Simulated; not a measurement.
# Lattice dynamics of MgSe (Fm-3m), part 3 of 3

Wanted: phonon frequencies of MgSe (Fm-3m) and what follows from them.

DFT PBE, scalar-relativistic, plane waves, PAW.

So far, highest frequency on the path or at a solved wavevector (cm⁻¹): step 7 (response at finite wavevector) 320. The relaxed cell has a = 5.508 Å (conventional setting).

The database entry behind the starting cell differs from later determinations by our own check (0.1 to 0.3 % short, probably kX units), so it need not match the best structure at ambient conditions.

## Step 8: Finite displacements in a supercell

Finite displacements in a 2×2×2 supercell give force constants from forces alone. They are exact at the wavevectors that the supercell holds, where they check the linear-response result.

input.yaml reads:

```yaml
crystal:
  lattice:
    - [0.0, 2.754070968, 2.754070968]
    - [2.754070968, 0.0, 2.754070968]
    - [2.754070968, 2.754070968, 0.0]
  atoms:
    - { symbol: Mg, position: [0.0, 0.0, 0.0] }
    - { symbol: Se, position: [0.5, 0.5, 0.5] }
kpoints:
  mp_grid: { grid: [12, 12, 12] }
hamiltonian:
  xc: pbe
scf:
  occupations: { method: fixed }
output:
  eigenvalues: true
phonons:
  method: fd
  supercell: [2, 2, 2]
  temperatures: { t_max: 1000, t_step: 50 }
  qpath:
    path:
      - [[0.0, 0.0, 0.0], [0.5, 0.0, 0.5], [0.625, 0.25, 0.625]]
      - [[0.375, 0.375, 0.75], [0.0, 0.0, 0.0], [0.5, 0.5, 0.5], [0.5, 0.25, 0.75], [0.5, 0.0, 0.5]]
    npoints: 10
  non_analytic_term:
    high_frequency_dielectric_tensor: [[6.6176, 0.0, 0.0], [0.0, 6.6176, 0.0], [0.0, 0.0, 6.6176]]
    born_effective_charges:
      - { species: Mg, tensor: [[2.4826, 0.0, 0.0], [0.0, 2.4826, 0.0], [0.0, 0.0, 2.4826]] }
      - { species: Se, tensor: [[-2.4826, 0.0, 0.0], [0.0, -2.4826, 0.0], [0.0, 0.0, -2.4826]] }
    source: "zone-centre run at this cell"
```

Started as:

```bash
dft run input.yaml --threads 4 --pin off --max-ram 7168MiB --backend cpu --events-out ev --progress --plain --runs-dir out
```

Numbers of over 12 decimals in the logs are rounded to 6 here.

Output:

```text
[...]
Crystal: 16 atoms, lattice volume = 334.230 Å³
Basis set: ecut = 420 eV, 6423 PW (Γ), exchange–correlation on 108×108×108 points (8 copies of the dense FFT grid, shifted against one another)
Bands: 125, of which v1, the nominal top of the filled ones, is band 104 counted from 1 (103 counted from 0)
Symmetry: 384 space group operations
k-points: 16 of 216
[...]
SCF iter   1: F=—  HF=-59162.910753 eV  |F-HF|=—  |Δ(HF+E_count)|=         —  Δρ=1.36e-8  dr2=4.75e-13  ethr=1.00e-12  ⟨swp⟩=3.0  Hψ=5033  notcnv=0
[...]
SCF iter   2: F=-59162.910753 eV  HF=-59162.910753 eV  |F-HF|=1.46e-11  |Δ(HF+E_count)|=  1.46e-11  Δρ=7.32e-9  dr2=1.59e-13  ethr=1.00e-12  ⟨swp⟩=2.9  Hψ=3968  notcnv=0
SCF 1 converged in 2 iterations: F = -59162.910753 eV  dr2 = 1.59e-13
[...]
Symmetry: 8 space group operations
k-points: 30 of 216 (time reversal used)
[...]
SCF iter   7: F=-59162.910741 eV  HF=-59162.910741 eV  |F-HF|=7.28e-12  |Δ(HF+E_count)|=  1.46e-11  Δρ=3.27e-8  dr2=4.25e-12  ethr=1.00e-12  ⟨swp⟩=4.2  Hψ=15378  notcnv=0
SCF 2 converged in 7 iterations: F = -59162.910741 eV  dr2 = 4.25e-12
[...]
SCF iter   7: F=-59162.910739 eV  HF=-59162.910739 eV  |F-HF|=1.46e-11  |Δ(HF+E_count)|=    0.00e0  Δρ=2.87e-8  dr2=1.99e-12  ethr=1.00e-12  ⟨swp⟩=5.0  Hψ=15967  notcnv=0
SCF 3 converged in 7 iterations: F = -59162.910739 eV  dr2 = 1.99e-12
[...]
SCF converged after 2 iterations
Free energy (F): -59162.910753 eV
[...]
Internal energy: -59162.910753 eV  (E = F + TS)
E sigma→0 (E₀):  -59162.910753 eV
Fermi energy:    7.365736 eV
[...]
--- Band table (eV; the first three rows and the last of 16) ---
  k-point 0: bands = [... 100 lower, 6.8178, 7.3657, 7.3657, 7.3657, 9.1382, 9.1382, 9.1382, 9.7679, ... 17 higher]
  k-point 1: bands = [... 100 lower, 6.8488, 6.8488, 7.3218, 7.3218, 9.4577, 9.4577, 9.4577, 10.3192, ... 17 higher]
  k-point 2: bands = [... 100 lower, 6.9368, 6.9368, 7.2082, 7.2082, 10.1205, 10.1205, 10.1205, 11.0945, ... 17 higher]
  k-point 15: bands = [... 100 lower, 6.5605, 6.5605, 6.8081, 6.8081, 11.6959, 11.6959, 11.7789, 11.7789, ... 17 higher]
--- Phonons: 2 displaced members + reference (amplitude 0.0025 Å, Σ member SCF iterations 14) ---
  symmetry images taken by strict's conditions (phonons.symmetry_images: auto; settled by no image being taken that strict refuses)
  ASR residual: 1.528e-4 → 0.000e0 eV/Å²; symmetrization residual: 2.219e-5 eV/Å²
  largest component of a force at the reference: 1.3e-28 eV/Å
  ASR residual per site (eV/Å²): 1.53e-4 1.29e-4
  Γ frequencies (cm⁻¹): 0.00 0.00 0.00 172.36 172.36 172.36
[...]
```

Wall time 56 s (4 threads of Arm Neoverse V2, shared host); peak memory 1.8 GiB.

This step gave:

```
atoms in the supercell               : 16
sum-rule residual before enforcement : 1.53e-4 eV/Å²
```

Interpolated from a 2×2×2 supercell, rough between the solved points, with the LO-TO term (at Γ the limit along the path; where Γ stands inside the path, tables give the limit on arrival). The phonon branches at the labelled points (cm⁻¹):

| point | branch 1 | branch 2 | branch 3 | branch 4 | branch 5 | branch 6 |
| --- | --- | --- | --- | --- | --- | --- |
| Γ | 0 | 0 | 0 | 172 | 172 | 298 |
| halfway | 67 | 67 | 138 | 196 | 196 | 248 |
| X | 78 | 78 | 116 | 187 | 187 | 206 |
| halfway | 78 | 98 | 116 | 184 | 196 | 208 |
| U | 81 | 112 | 129 | 177 | 214 | 221 |
| jump to K | 81 | 112 | 129 | 177 | 214 | 221 |
| halfway | 76 | 87 | 136 | 152 | 210 | 290 |
| Γ | 0 | 0 | 0 | 172 | 172 | 298 |
| halfway | 70 | 70 | 122 | 173 | 173 | 308 |
| L | 94 | 94 | 168 | 178 | 178 | 320 |
| halfway | 94 | 101 | 148 | 176 | 197 | 275 |
| W | 104 | 104 | 123 | 191 | 210 | 210 |
| halfway | 88 | 104 | 114 | 188 | 197 | 210 |
| X | 78 | 78 | 116 | 187 | 187 | 206 |

The phonon branches as a text plot (rows in cm⁻¹):

```
    314 |                                   ********
    300 |**                      ***********        *
    287 |  **                  **                    *
    274 |                    **                       *
    260 |    **             *                          *
    247 |      *                                        *
    233 |       *          *
    220 |                *******                         *
    207 |        *********      **                     **********
    193 |    ******** **          **                ***  ********
    180 | ***        ******         **       ************       *
    167 |*                 **     ***********  *****
    153 |       **          ******            *     ***
    140 |      *  **       *   **            *         **
    127 |           *    **                 *            ***
    113 |    **      *******     *                         ******
    100 |   *          *    ***   **       *     ************ *
     87 |             *  ********             ***  ***       ***
     73 |      **********       **        * **                 **
     60 |  * **                  ****    * *
     47 |   *                     ***     *
     33 | **                        **  **
     20 | *                          *  *
      7 |*                            **
         Γ           X  U|K            Γ         L        W     X
```

Tetrahedra on a 20×20×20 mesh, mean over bins of 5 cm-1. Interpolated from a 2×2×2 supercell, rough between the solved points. Table of phonon density of states by wavenumber; read off at these points:

| wavenumber (cm⁻¹) | phonon density of states (1/cm⁻¹/cell) |
| --- | --- |
| 2 | 1.0e-5 |
| 18 | 3.3e-4 |
| 32 | 0.0014 |
| 48 | 0.0036 |
| 62 | 0.00846 |
| 78 | 0.0310 |
| 92 | 0.0751 |
| 108 | 0.0328 |
| 122 | 0.0144 |
| 138 | 0.0297 |
| 142 | 0.0343 |
| 152 | 0.0164 |
| 172 | 0.0396 |
| 178 | 0.0482 |
| 188 | 0.0455 |
| 202 | 0.0331 |
| 218 | 0.0136 |
| 232 | 0.00735 |
| 248 | 0.00808 |
| 262 | 0.00908 |
| 278 | 0.0106 |
| 292 | 0.0138 |
| 298 | 0.0153 |
| 308 | 0.00704 |
| 322 | 0 |

At Γ the two methods differ by at most 0.0 cm⁻¹.

## Step 9: Summary of results

- space group after relaxation (within 0.01 Å): Fm-3m
- volume per atom: 20.9 Å³
- gap on the k-mesh: 1.77 eV
- highest optical mode at the zone centre (no LO-TO term): 172 cm⁻¹
- top of the zone-centre spectrum with the field: 298 cm⁻¹
- lowest optical zone-centre mode: 172 cm⁻¹
- mean high-frequency dielectric constant: 6.62
- mean static dielectric constant: 19.8
- largest Born charge (third of the trace): 2.48 e
- lowest mode on the q mesh (acoustic modes at Γ apart): 69.7 cm⁻¹
- highest frequency on the path or at a solved wavevector: 320 cm⁻¹
- zero-point energy per atom: 29.3 meV
- heat capacity at 300 K: 23.7 J/(mol atoms K)
- vibrational entropy at 300 K: 34.4 J/(mol atoms K)
- Debye temperature (second moment): 312 K
- imaginary modes on the 4×4×4 q mesh: none

What this shows: The structure is a minimum as far as tested: no mode is imaginary at the 8 irreducible wavevectors of the 4×4×4 mesh, and the softest away from the acoustic zeros lies at 70 cm⁻¹. Without the field, the optical modes at Γ form one degenerate level at 172 cm⁻¹. The highest mode in this list at Γ, 172.4 cm⁻¹, is mostly motion of Mg (76 % of the kinetic energy). With the macroscopic field of the longitudinal modes the top of the zone-centre spectrum lies at 298 cm⁻¹, against 172 cm⁻¹ without it. Lattice motion raises the mean dielectric constant from 6.618 to 19.76. The strongest infrared line is at 172 cm⁻¹. Finite displacements and linear response differ by 0.0 cm⁻¹ in the highest zone-centre mode. These are harmonic frequencies at zero temperature: anharmonic shifts, linewidths and thermal expansion are left out.

[Logs are printed without paths, hosts, clocks, repeated set-up lines and the standing remarks that a program may print on its own settings, such as how far it seeks lower states.]

[Hosts, paths, dates, database ids (printed as entryN), source tags and the programs' standing remarks are cut or masked in the printed files.]
